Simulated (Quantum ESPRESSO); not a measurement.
## LiF (Griceite): vibrational entropy S against temperature, fitted and tested on a withheld row

System: LiF (Griceite), 1 Li and 1 F in the cell, space group Fm-3m. Cell as run: a = 2.872, b = 2.872, c = 2.872 Å, angles 60.0, 60.0, 60.0°, 2 atoms. From the study “LiF (Griceite): phonons by linear response”.

Method: DFT PBE, scalar-relativistic, plane waves, PseudoDojo norm-conserving pseudopotentials (Quantum ESPRESSO 7.5). Settings shared by all rows: cutoff 92 Ry, 12×12×12 k-mesh, fixed occupations, 4×4×4 q-mesh, acoustic sum rule “crystal”, DOS mesh 19×19×19. These are harmonic frequencies at zero temperature: anharmonic shifts and linewidths and thermal expansion are left out.

Harmonic thermodynamic functions per atom, summed over the density of states scaled to three modes an atom; melting is ignored.

Computed values, one withheld:

```tsv
temperature (K)	vibrational entropy S (J/mol-atom/K)
0	0.00
50	0.34
100	2.94
200	11.47
300	19.14
400	25.34
500	30.44
600	?
700	38.40
800	41.63
900	44.49
1000	47.07
```

Q: What vibrational entropy S should the row at temperature = 600 K hold? Fit a suitable law to the other rows.

**Law.** At high temperature the harmonic entropy is S = 3R [ln(T/θ₀) + 1] + b/T², with kθ₀ the geometric mean of ħω, so S − 3R ln T is a straight line in 1/T² (3R = 24.943 J/(mol K), T in K). Only rows from 300 K up are used. In symbols, S − 3R ln T = c0 + c1 (10⁴/T²), with vibrational entropy S in J/mol-atom/K.

**Fit.** Least squares on 7 rows: the means are 0.0388556 for 10⁴/T² and -124.621 for S − 3R ln T; the sums about the means are Sxx = 0.00819644 and Sxy = 0.170804. So c1 = Sxy/Sxx = 20.8387 and c0 = -124.621 − c1 × 0.0388556 = -125.43.

```tsv
temperature (K)	10⁴/T²	S − 3R ln T	computed	fit	computed − fit
300	0.11111	-123.1317	19.14	19.157	-0.017
400	0.0625	-124.1075	25.34	25.320	0.020
500	0.04	-124.5735	30.44	30.417	0.023
700	0.020408	-125.0062	38.40	38.401	-0.001
800	0.015625	-125.1069	41.63	41.633	-0.003
900	0.012346	-125.1849	44.49	44.502	-0.012
1000	0.01	-125.2329	47.07	47.081	-0.011
```

The intercept is 3R (1 − ln θ₀), so θ₀ = exp(1 − c0/3R) = 415 K, or 289 cm⁻¹.

**Prediction.** At temperature = 600 K, 10⁴/T² = 0.027778, the fit gives S − 3R ln T = -124.8511, so the law predicts 34.710 J/mol-atom/K. The computed value is 34.72 J/mol-atom/K, 0.010 above the prediction (under 0.1 % of it). The row lies between fitted rows, so this is an interpolation.

Wall times in the study that this comes from, which may hold more runs than are used here (PBE, LiF, 2 atoms, k-mesh 12×12×12, cutoff 92 Ry), on shared hosts:

| program | run | q-mesh | hardware | wall time |
| --- | --- | --- | --- | --- |
| Quantum ESPRESSO's pw.x | SCF | – | 4 MPI ranks of Intel Xeon Platinum 8375C at 2.90GHz (Ice Lake) | 4.6 s |
| Quantum ESPRESSO's ph.x | phonons by linear response | 4×4×4 | 4 MPI ranks of Intel Xeon Platinum 8375C at 2.90GHz (Ice Lake) | 21 min |
| Quantum ESPRESSO's matdyn.x | phonon density of states | 4×4×4 | 1 thread of Intel Xeon Platinum 8375C at 2.90GHz (Ice Lake) | 12 s |

Each time is that of one step. Some steps read the files of earlier runs, which need not all be listed here.

[Host names and launcher messages were left out of these logs when they were recorded.]

[Logs are printed without paths, hosts, clocks, repeated set-up lines and the standing remarks that a program may print on its own settings, such as how far it seeks lower states.]

[Hosts, paths, dates, database ids (printed as entryN), source tags and the programs' standing remarks are cut or masked in the printed files.]
